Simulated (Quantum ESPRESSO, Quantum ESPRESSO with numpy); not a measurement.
# Carriers in K2Te, part 6 of 6

Aim: where do the bands of K2Te have their extrema, how heavy are electrons and holes, and what Seebeck coefficient follows?

Quantum ESPRESSO 7.5; DFT LDA, scalar-relativistic, plane waves, GBRV ultrasoft pseudopotentials.

So far. Step 4 (Ground state): At this level the gap is 2.19 eV on the k-mesh of the self-consistent run, which can miss the band edges. Step 6 (Bands along a path): The path shows an indirect gap of 2.19 eV (valence top between X and U, conduction bottom at Γ). The least direct gap is 2.30 eV. The relaxed cell has a = 7.873 Å (conventional setting).

The database entry behind the starting cell differs from later determinations by our own check (0.1 to 0.3 % short, probably kX units), so it need not match the best structure at ambient conditions.

## (9) Curvature at the band edges

The curvature is taken from levels at small steps around each extremum, in 13 directions and at two step lengths.

bands.in

```
&control
  verbosity = 'high'
   calculation = 'bands'
   prefix = 'x'
   outdir = './tmp'
   pseudo_dir = './pseudo'
/
&system
  nbnd = 21
   ibrav = 0
   nat = 3
   ntyp = 2
   ecutwfc = 40.0
   ecutrho = 240.0
   occupations = 'fixed'
/
&electrons
  diago_full_acc = .true.
  diago_thr_init = 1.0d-9
   conv_thr = 1.0d-12
   mixing_beta = 0.7
   electron_maxstep = 100
/
ATOMIC_SPECIES
 K      39.0983  K.upf
 Te    127.6000  Te.upf
CELL_PARAMETERS angstrom
     0.000000000    3.936722228    3.936722228
     3.936722228    0.000000000    3.936722228
     3.936722228    3.936722228    0.000000000
ATOMIC_POSITIONS crystal
 K      0.250000000   0.250000000   0.250000000
 K      0.750000000   0.750000000   0.750000000
 Te     0.000000000   0.000000000   0.000000000
K_POINTS crystal
 159
   0.000000000  0.000000000  0.000000000 1
   0.000000000  0.005012390  0.005012390 1
   0.005012390  0.000000000  0.005012390 1
   0.005012390  0.005012390  0.000000000 1
   0.003544295  0.003544295  0.007088591 1
  -0.003544295  0.003544295  0.000000000 1
   0.003544295  0.007088591  0.003544295 1
  -0.003544295  0.000000000  0.003544295 1
      [... 151 more points cut here ...]
```

Run with:

```
$ OMP_NUM_THREADS=1 mpirun -n 4 pw.x -nk 4 -in bands.in > bands.out
```

Log:

```text
[banner, memory and clock lines left out]
Program PWSCF v.7.5

     Atomic positions and unit cell read from directory:
     ./tmp/x.save/

     Message from routine setup:
     using ibrav=0 with symmetry is DISCOURAGED, use correct ibrav instead

     G-vector sticks info

     bravais-lattice index     =            0
     lattice parameter (alat)  =      10.5208  a.u.
     unit-cell volume          =     823.4380 (a.u.)^3
     number of atoms/cell      =            3
     number of atomic types    =            2
     number of electrons       =        24.00
     number of Kohn-Sham states=           21
     kinetic-energy cutoff     =      40.0000  Ry
     charge density cutoff     =     240.0000  Ry
     Exchange-correlation= SLA  PZ   NOGX NOGC
                           (   1   1   0   0   0   0   0)

     celldm(1)=  10.520797  celldm(2)=   0.000000  celldm(3)=   0.000000
     celldm(4)=   0.000000  celldm(5)=   0.000000  celldm(6)=   0.000000

     crystal axes: (cart. coord. in units of alat)
               a(1) = (   0.000000   0.707107   0.707107 )
               a(2) = (   0.707107   0.000000   0.707107 )
               a(3) = (   0.707107   0.707107   0.000000 )

     reciprocal axes: (cart. coord. in units 2 pi/alat)
               b(1) = ( -0.707107  0.707107  0.707107 )
               b(2) = (  0.707107 -0.707107  0.707107 )
               b(3) = (  0.707107  0.707107 -0.707107 )

     PseudoPot. # 1 for K  read from file:
     ./pseudo/K.upf
     Pseudo is Ultrasoft + core correction, Zval =  9.0
     Using radial grid of  841 points,  6 beta functions with:
                l(1) =   0
                l(2) =   0
                l(3) =   1
                l(4) =   1
                l(5) =   2
                l(6) =   2
     Q(r) pseudized with  6 coefficients,  rinner =    1.500   1.500   1.500
                                                       1.500   1.500

     PseudoPot. # 2 for Te read from file:
     ./pseudo/Te.upf
     Pseudo is Ultrasoft + core correction, Zval =  6.0
     Using radial grid of  891 points,  5 beta functions with:
                l(1) =   0
                l(2) =   0
                l(3) =   1
                l(4) =   1
                l(5) =   2
     Q(r) pseudized with  6 coefficients,  rinner =    1.800   1.800   1.800
                                                       1.800   1.800

     atomic species   valence    mass     pseudopotential
     K                 9.00    39.09830     K ( 1.00)
     Te                6.00   127.60000     Te( 1.00)

     48 Sym. Ops., with inversion, found

   Cartesian axes

     site n.     atom                  positions (alat units)
         1        K      tau(   1) = (   0.3535534   0.3535534   0.3535534  )
         2        K      tau(   2) = (   1.0606602   1.0606602   1.0606602  )
         3        Te     tau(   3) = (   0.0000000   0.0000000   0.0000000  )

   Crystallographic axes

     site n.     atom                  positions (cryst. coord.)
         1        K      tau(   1) = (  0.2500000  0.2500000  0.2500000  )
         2        K      tau(   2) = (  0.7500000  0.7500000  0.7500000  )
         3        Te     tau(   3) = (  0.0000000  0.0000000  0.0000000  )

     number of k points=   159
                       cart. coord. in units 2pi/alat
        k(    1) = (   0.0000000   0.0000000   0.0000000), wk =   0.0125786
        k(    2) = (   0.0070886  -0.0000000   0.0000000), wk =   0.0125786
        k(    3) = (  -0.0000000   0.0070886   0.0000000), wk =   0.0125786
        k(    4) = (   0.0000000  -0.0000000   0.0070886), wk =   0.0125786
        k(    5) = (   0.0050124   0.0050124  -0.0000000), wk =   0.0125786
        k(    6) = (   0.0050124  -0.0050124   0.0000000), wk =   0.0125786
        [...]

                       cryst. coord.
        k(    1) = (   0.0000000   0.0000000   0.0000000), wk =   0.0125786
        k(    2) = (  -0.0000000   0.0050124   0.0050124), wk =   0.0125786
        k(    3) = (   0.0050124  -0.0000000   0.0050124), wk =   0.0125786
        k(    4) = (   0.0050124   0.0050124  -0.0000000), wk =   0.0125786
        k(    5) = (   0.0035443   0.0035443   0.0070886), wk =   0.0125786
        k(    6) = (  -0.0035443   0.0035443   0.0000000), wk =   0.0125786
        [...]

     Dense  grid:    51493 G-vectors     FFT dimensions: (  54,  54,  54)

     Smooth grid:    27989 G-vectors     FFT dimensions: (  45,  45,  45)

     Dynamical RAM for                 wfc:       1.13 MB

     Dynamical RAM for     wfc (w. buffer):       1.13 MB

     Dynamical RAM for           str. fact:       1.57 MB

     Dynamical RAM for           local pot:       0.00 MB

     Dynamical RAM for          nlocal pot:       2.63 MB

     Dynamical RAM for                qrad:       2.49 MB

     Dynamical RAM for          rho,v,vnew:       5.96 MB

     Dynamical RAM for           G-vectors:       3.16 MB

     Dynamical RAM for          h,s,v(r/c):       0.08 MB

     Dynamical RAM for          <psi|beta>:       0.02 MB

     Dynamical RAM for                 psi:       2.25 MB

     Dynamical RAM for                hpsi:       2.25 MB

     Dynamical RAM for                spsi:       2.25 MB

     Dynamical RAM for      wfcinit/wfcrot:       2.26 MB

     Dynamical RAM for           addusdens:      37.52 MB

     The potential is recalculated from file :
     ./tmp/x.save/charge-density

     Starting wfcs are   20 randomized atomic wfcs +    1 random wfcs

     Band Structure Calculation
     Davidson diagonalization with overlap

     Computing kpt #:     1  of    40 on this pool

     Computing kpt #:     2  of    40 on this pool

     Computing kpt #:     3  of    40 on this pool

     Computing kpt #:     4  of    40 on this pool

     Computing kpt #:     5  of    40 on this pool

     Computing kpt #:     6  of    40 on this pool

     Computing kpt #:     7  of    40 on this pool

     Computing kpt #:     8  of    40 on this pool

     Computing kpt #:     9  of    40 on this pool

     Computing kpt #:    10  of    40 on this pool

     Computing kpt #:    11  of    40 on this pool

     Computing kpt #:    12  of    40 on this pool

     Computing kpt #:    13  of    40 on this pool

     Computing kpt #:    14  of    40 on this pool

     Computing kpt #:    15  of    40 on this pool

     Computing kpt #:    16  of    40 on this pool

[...]
Computing kpt #:    33  of    40 on this pool

     Computing kpt #:    34  of    40 on this pool

     Computing kpt #:    35  of    40 on this pool

     Computing kpt #:    36  of    40 on this pool

     Computing kpt #:    37  of    40 on this pool

     Computing kpt #:    38  of    40 on this pool

     Computing kpt #:    39  of    40 on this pool

     Computing kpt #:    40  of    40 on this pool

     ethr =  1.00E-09,  avg # of iterations = 70.0

     End of band structure calculation

          k = 0.0000 0.0000 0.0000 (  3527 PWs)   bands (ev):

   -26.7571 -26.7125 -10.5285 -10.5285 -10.5285 -10.3728 -10.3728 -10.3728
    -6.4494   2.1407   2.1407   2.1407   4.4441   7.1021   7.1021   9.0213
     9.0213   9.0213   9.4653   9.4653   9.4653

          k = 0.0071-0.0000 0.0000 (  3527 PWs)   bands (ev):

   -26.7571 -26.7125 -10.5285 -10.5285 -10.5284 -10.3728 -10.3727 -10.3727
    -6.4494   2.1403   2.1408   2.1408   4.4450   7.1019   7.1023   9.0202
     9.0214   9.0214   9.4648   9.4652   9.4652

          k =-0.0000 0.0071 0.0000 (  3527 PWs)   bands (ev):

   -26.7571 -26.7125 -10.5285 -10.5285 -10.5284 -10.3728 -10.3727 -10.3727
    -6.4494   2.1403   2.1408   2.1408   4.4450   7.1019   7.1023   9.0202
     9.0214   9.0214   9.4648   9.4652   9.4652

          k = 0.0000-0.0000 0.0071 (  3527 PWs)   bands (ev):

   -26.7571 -26.7125 -10.5285 -10.5285 -10.5284 -10.3728 -10.3727 -10.3727
    -6.4494   2.1403   2.1408   2.1408   4.4450   7.1019   7.1023   9.0202
     9.0214   9.0214   9.4648   9.4652   9.4652

     [... levels at further points cut ...]
          k = 0.0409-0.5571 0.4753 (  3518 PWs)   bands (ev):

   -26.7364 -26.7317 -10.6393 -10.5608 -10.5230 -10.4007 -10.3660 -10.3350
    -6.2012   1.5903   1.9115   2.2526   5.5768   6.9585   7.9125   8.0300
     8.4307   8.8658   9.8019   9.8983  10.6268

     XML data file, pseudopotentials, collected wavefunctions
```

The job ended after 74 s (4 MPI ranks of Arm Neoverse V2, shared host; peak memory 0.09 GiB; 4.9 min of CPU time).

Numbers from this step:

```yaml
gap: 2.186 eV
least_direct_gap_at_the_extrema: 2.303 eV
```

Principal masses from central differences at 0.008 and 0.03 1/Å; none where several bands meet, where no mass tensor could be fitted or where the gap at the point is too small for a parabola; 0.04 and 0.08 1/Å away from Γ, extrapolated to zero step, since the plane-wave count jumps with k. Band extrema:

| band | point | k1 | k2 | k3 | valleys in the zone | degeneracy | E - E_VBM (eV) | direct gap there (eV) | m1 (m_e) | m2 (m_e) | m3 (m_e) | DOS mass of one valley (m_e) | conductivity mass (m_e) | non-parabolicity (1/eV) |
| --- | --- | --- | --- | --- | --- | --- | --- | --- | --- | --- | --- | --- | --- | --- |
| conduction | Γ | 0 | 0 | 0 | 1 | 1 | 2.186 | 2.303 | 0.279 | 0.279 | 0.279 | 0.279 | 0.279 | - |
| conduction | X | 0 | -0.5 | -0.5 | 3 | 1 | 2.959 | 2.963 | 0.642 | 0.936 | 0.936 | 0.826 | 0.812 | - |
| valence | Γ-K 0.97 | 0 | 0.365 | -0.365 | 12 | 1 | 0 | 3.307 | 2.78 | 15.5 | 22.5 | 9.9 | 6.4 | - |

Cartesian directions of the cell. Directional masses, by row:

| band | point | branch from the edge | offset from the edge (eV) | m along 100 (m_e) | m along 010 (m_e) | m along 001 (m_e) | m along 110 (m_e) | m along 101 (m_e) | m along 011 (m_e) | m along 111 (m_e) |
| --- | --- | --- | --- | --- | --- | --- | --- | --- | --- | --- |
| conduction | Γ | 1 | 0 | 0.279 | 0.279 | 0.279 | 0.279 | 0.279 | 0.279 | 0.279 |
| conduction | X | 1 | 0 | 0.643 | 0.936 | 0.936 | 0.761 | 0.761 | 0.937 | 0.812 |
| valence | Γ-K 0.97 | 1 | 0 | 15.4 | 4.94 | 4.94 | 7.51 | 7.51 | 2.78 | 3.82 |

The band alignment (eV, zero at the valence-band maximum):

|  | energy (eV) |
| --- | --- |
| conduction Γ | 2.19 |
| conduction X | 2.96 |
| valence Γ-K 0.97 | 0.00 |

The refined gap is 2.186 eV, within a few meV of the value on the ground-state mesh. Spin–orbit coupling is left out, and with these heavy atoms it can move the edges and change the masses.

## (10) Boltzmann transport at constant relaxation time

The bands are interpolated by star functions and summed on a fine mesh. With rigid bands and one relaxation time τ, the Seebeck coefficient is free of τ and the conductivities scale with it.

This step: DFT LDA, scalar-relativistic, plane waves, GBRV ultrasoft pseudopotentials (Quantum ESPRESSO with numpy post-processing).

This step gave:

```yaml
hole_density_of_states_mass_at_300_k: 44.6 m_e, all valleys
electron_density_of_states_mass_at_300_k: 0.283 m_e, all valleys; rough where light
gap_used: 2.186 eV
```

Rigid bands, constant relaxation time; rows that the mesh does not resolve are left out; x, y and z agree. Transport, by row, the first 40 of 48 rows:

| T (K) | doping (cm^-3, + holes) | mu - E_VBM (eV) | S x (uV/K) | sigma/tau x (1/(Ω m s)) | kappa_e/tau x (W/(m K s)) | S² sigma/tau x (W/(m K² s)) | R_H, B along z (cm³/C) | Lorenz number (1e-8 V²/K²) | conductivity mass (m_e) | minority/majority carriers | mean S with tau ~ 1/DOS (uV/K) |
| --- | --- | --- | --- | --- | --- | --- | --- | --- | --- | --- | --- |
| 300 | -1.00e21 | 3.027 | -26.8 | 5.37e19 | 4.07e14 | 3.86e10 | -0.00651 | 2.53 | 0.525 | 1.00e-50 | 46 |
| 300 | -3.00e20 | 2.686 | -21.2 | 2.24e19 | 1.62e14 | 1.00e10 | -0.0208 | 2.42 | 0.378 | 1.90e-44 | -6.9 |
| 300 | -1.00e20 | 2.443 | -41.1 | 8.58e18 | 6.08e13 | 1.45e10 | -0.0624 | 2.36 | 0.328 | 6.90e-40 | -24.1 |
| 300 | -3.00e19 | 2.302 | -85 | 2.78e18 | 1.83e13 | 2.01e10 | -0.208 | 2.19 | 0.305 | 5.40e-37 | -59 |
| 300 | -1.00e19 | 2.233 | -150.6 | 9.55e17 | 5.76e12 | 2.17e10 | -0.623 | 2.01 | 0.295 | 2.30e-35 | -110.3 |
| 300 | -3.00e18 | 2.187 | -241.3 | 2.90e17 | 1.66e12 | 1.69e10 | -2.08 | 1.9 | 0.291 | 4.60e-34 | -192.9 |
| 300 | -1.00e18 | 2.154 | -331.8 | 9.71e16 | 5.44e11 | 1.07e10 | -6.23 | 1.87 | 0.29 | 4.90e-33 | -280.8 |
| 300 | -1.00e17 | 2.092 | -528.3 | 9.73e15 | 5.39e10 | 2.72e9 | -62.3 | 1.85 | 0.29 | 5.30e-31 | -476 |
| 300 | 1.00e17 | 0.2901 | 1129 | 1.58e14 | 7.12e8 | 2.01e8 | 280 | 1.5 | 17.9 | 5.40e-31 | - |
| 300 | 1.00e18 | 0.2306 | 930.6 | 1.58e15 | 7.12e9 | 1.37e9 | 28 | 1.5 | 17.9 | 5.40e-33 | 1006 |
| 300 | 3.00e18 | 0.2021 | 835.9 | 4.73e15 | 2.13e10 | 3.31e9 | 9.32 | 1.5 | 17.9 | 6.00e-34 | 911.7 |
| 300 | 1.00e19 | 0.171 | 732.2 | 1.58e16 | 7.12e10 | 8.46e9 | 2.8 | 1.5 | 17.9 | 5.40e-35 | 807.9 |
| 300 | 3.00e19 | 0.1426 | 637.5 | 4.73e16 | 2.14e11 | 1.92e10 | 0.933 | 1.5 | 17.9 | 6.00e-36 | 713.3 |
| 300 | 1.00e20 | 0.1113 | 533.8 | 1.58e17 | 7.13e11 | 4.49e10 | 0.28 | 1.51 | 17.9 | 5.40e-37 | 609.5 |
| 300 | 3.00e20 | 0.0825 | 439.2 | 4.73e17 | 2.15e12 | 9.12e10 | 0.0941 | 1.51 | 17.9 | 5.90e-38 | 514.8 |
| 300 | 1.00e21 | 0.0501 | 335.6 | 1.57e18 | 7.24e12 | 1.77e11 | 0.0288 | 1.54 | 17.9 | 5.00e-39 | 410.7 |
| 600 | -1.00e21 | 3.005 | -48.6 | 5.26e19 | 8.40e14 | 1.24e11 | -0.00661 | 2.66 | 0.536 | 6.80e-25 | 64.3 |
| 600 | -3.00e20 | 2.679 | -42.5 | 2.22e19 | 3.18e14 | 4.00e10 | -0.0209 | 2.39 | 0.382 | 1.20e-21 | -14.6 |
| 600 | -1.00e20 | 2.433 | -79.8 | 8.44e18 | 1.12e14 | 5.38e10 | -0.0626 | 2.2 | 0.334 | 4.30e-19 | -49.8 |
| 600 | -3.00e19 | 2.282 | -148.8 | 2.70e18 | 3.26e13 | 5.99e10 | -0.209 | 2.01 | 0.313 | 2.70e-17 | -110.3 |
| 600 | -1.00e19 | 2.196 | -230.4 | 9.22e17 | 1.05e13 | 4.89e10 | -0.625 | 1.9 | 0.306 | 4.20e-16 | -185.2 |
| 600 | -3.00e18 | 2.123 | -329 | 2.79e17 | 3.10e12 | 3.02e10 | -2.08 | 1.85 | 0.303 | 5.80e-15 | -280.4 |
| 600 | -1.00e18 | 2.063 | -422.2 | 9.32e16 | 1.03e12 | 1.66e10 | -6.25 | 1.84 | 0.302 | 5.60e-14 | -372.4 |
| 600 | -1.00e17 | 1.942 | -619.9 | 9.34e15 | 1.03e11 | 3.59e9 | -62.5 | 1.83 | 0.302 | 5.70e-12 | -569.7 |
| 600 | 1.00e17 | 0.6039 | 1165 | 1.84e14 | 1.29e9 | 2.50e8 | 237 | 1.17 | 15.3 | 5.70e-12 | - |
| 600 | 1.00e18 | 0.4849 | 966.9 | 1.84e15 | 1.29e10 | 1.72e9 | 23.7 | 1.17 | 15.3 | 5.70e-14 | 1038 |
| 600 | 3.00e18 | 0.4281 | 872.2 | 5.52e15 | 3.86e10 | 4.20e9 | 7.89 | 1.17 | 15.3 | 6.40e-15 | 943.4 |
| 600 | 1.00e19 | 0.3658 | 768.5 | 1.84e16 | 1.29e11 | 1.09e10 | 2.37 | 1.17 | 15.3 | 5.70e-16 | 839.6 |
| 600 | 3.00e19 | 0.3089 | 673.8 | 5.52e16 | 3.86e11 | 2.51e10 | 0.789 | 1.17 | 15.3 | 6.40e-17 | 744.9 |
| 600 | 1.00e20 | 0.2465 | 570 | 1.84e17 | 1.29e12 | 5.99e10 | 0.237 | 1.17 | 15.3 | 5.70e-18 | 641.1 |
| 600 | 3.00e20 | 0.1891 | 475.1 | 5.54e17 | 3.88e12 | 1.25e11 | 0.0787 | 1.17 | 15.3 | 6.30e-19 | 546 |
| 600 | 1.00e21 | 0.1249 | 370.6 | 1.86e18 | 1.31e13 | 2.55e11 | 0.0235 | 1.17 | 15.2 | 5.40e-20 | 440.9 |
| 900 | -1.00e21 | 2.973 | -67.7 | 5.08e19 | 1.23e15 | 2.33e11 | -0.00676 | 2.68 | 0.554 | 3.30e-16 | 55.6 |
| 900 | -3.00e20 | 2.663 | -67.4 | 2.16e19 | 4.78e14 | 9.81e10 | -0.0211 | 2.46 | 0.391 | 6.00e-14 | -21.1 |
| 900 | -1.00e20 | 2.416 | -114.4 | 8.23e18 | 1.57e14 | 1.08e11 | -0.0628 | 2.13 | 0.342 | 4.30e-12 | -73.9 |
| 900 | -3.00e19 | 2.249 | -195 | 2.61e18 | 4.58e13 | 9.94e10 | -0.209 | 1.95 | 0.323 | 1.20e-10 | -149.8 |
| 900 | -1.00e19 | 2.14 | -281.9 | 8.88e17 | 1.50e13 | 7.05e10 | -0.627 | 1.88 | 0.317 | 1.50e-9 | -233.3 |
| 900 | -3.00e18 | 2.038 | -382.7 | 2.68e17 | 4.46e12 | 3.93e10 | -2.09 | 1.85 | 0.315 | 1.90e-8 | -332.6 |
| 900 | -1.00e18 | 1.951 | -476.5 | 8.96e16 | 1.48e12 | 2.03e10 | -6.27 | 1.84 | 0.315 | 1.80e-7 | -425.9 |
| 900 | -1.00e17 | 1.771 | -674.6 | 8.96e15 | 1.48e11 | 4.08e9 | -62.7 | 1.84 | 0.314 | 1.80e-5 | -623.7 |

Mean of the diagonal. Seebeck coefficient against p-type doping:

| p-type doping (cm^-3) | 300 K (μV/K) | 600 K (μV/K) | 900 K (μV/K) |
| --- | --- | --- | --- |
| 1.0e17 | 1129 | 1165 | 1169 |
| 1.0e18 | 931 | 967 | 972 |
| 3.0e18 | 836 | 872 | 878 |
| 1.0e19 | 732 | 768 | 774 |
| 3.0e19 | 638 | 674 | 679 |
| 1.0e20 | 534 | 570 | 575 |
| 3.0e20 | 439 | 475 | 480 |
| 1.0e21 | 336 | 371 | 376 |

The density of states has structure finer than the step of the table below, so its rows give means over 0.2 eV, whole bins alone (the curve runs from -1.5 to 3.68 eV). Peaks (eV: height): -0.72: 9.67, -0.02: 56.3.

The density of states by energy, zero at the valence-band maximum; means over each step:

| energy (eV) | density of states (states/eV/cell) |
| --- | --- |
| -1.2 | 0 |
| -1.0 | 0.103 |
| -0.8 | 4.78 |
| -0.6 | 4.57 |
| -0.4 | 2.46 |
| -0.2 | 5.62 |
| 0.0 | 12.5 |
| 0.2 | 0 |
| 0.4 | 0 |
| 0.6 | 0 |
| 0.8 | 0 |
| 1.0 | 0 |
| 1.2 | 0 |
| 1.4 | 0 |
| 1.6 | 0 |
| 1.8 | 0 |
| 2.0 | 0 |
| 2.2 | 0.0169 |
| 2.4 | 0.0661 |
| 2.6 | 0.108 |
| 2.8 | 0.153 |
| 3.0 | 0.566 |
| 3.2 | 1.57 |
| 3.4 | 2.28 |

Settings: bands on 14×14×14 points, 692 star functions (5 a point), sums on 90×90×90; no shift of the gap.

The thermal density-of-states mass of electrons, 0.28 mₑ, agrees with 0.28 mₑ from the curvature and the valley count.

## (11) Summary of results

| Item | Value |
| --- | --- |
| gap | 2.186 eV, indirect |
| valence-band maximum | Γ–K at 0.97 |
| conduction-band minimum | Γ |
| electron masses (mₑ) | 0.279, 0.279, 0.279 |
| hole masses (mₑ) | 2.78, 15.5, 22.5 |
| hole valleys | 12 |
| Seebeck coefficient at 300 K, n-type 1e19 cm⁻³ (x, y, z) | -151, -151, -151 µV/K |
| Seebeck coefficient at 300 K, p-type 1e19 cm⁻³ (x, y, z) | 732, 732, 732 µV/K |

In words: K2Te has an indirect gap of 2.19 eV at this level, from Γ–K at 0.97 to Γ, with conductivity masses of 0.28 mₑ (from the curvature) for electrons and 6.4 mₑ for holes. The conduction valley is nearly isotropic. At 1e20 cm⁻³ and 300 K the power factor over τ is larger for holes, by a factor of 3.1; equal relaxation times are assumed, which favours heavy bands. Between 1e17 and 1e18 cm⁻³ the Seebeck coefficient of holes falls by 198 µV/K, the (k/e) ln 10 = 198 µV/K a decade of a non-degenerate gas. At 300 K and 1e18 cm⁻³ the holes give a Lorenz number of 1.50e-8 V²/K², against 1.86e-8 for one parabolic band: bands that are flat along one direction or narrow against kT pull it down (1.49e-8 in two dimensions). Holes this heavy tend to trap themselves as small polarons, for which band transport fails. Semilocal functionals usually give gaps that are too small, and light masses that are too light along with them. Spin–orbit coupling is left out, which can shift and split bands of the heavier elements. A valley off the symmetry points is so flat that its masses mean little at room temperature.

[Launcher and loader lines and one remark on files are left out of these logs.]

[Logs are printed without paths, hosts, clocks, repeated set-up lines and the standing remarks that a program may print on its own settings, such as how far it seeks lower states.]

[Hosts, paths, dates, database ids (printed as entryN), source tags and the programs' standing remarks are cut or masked in the printed files.]
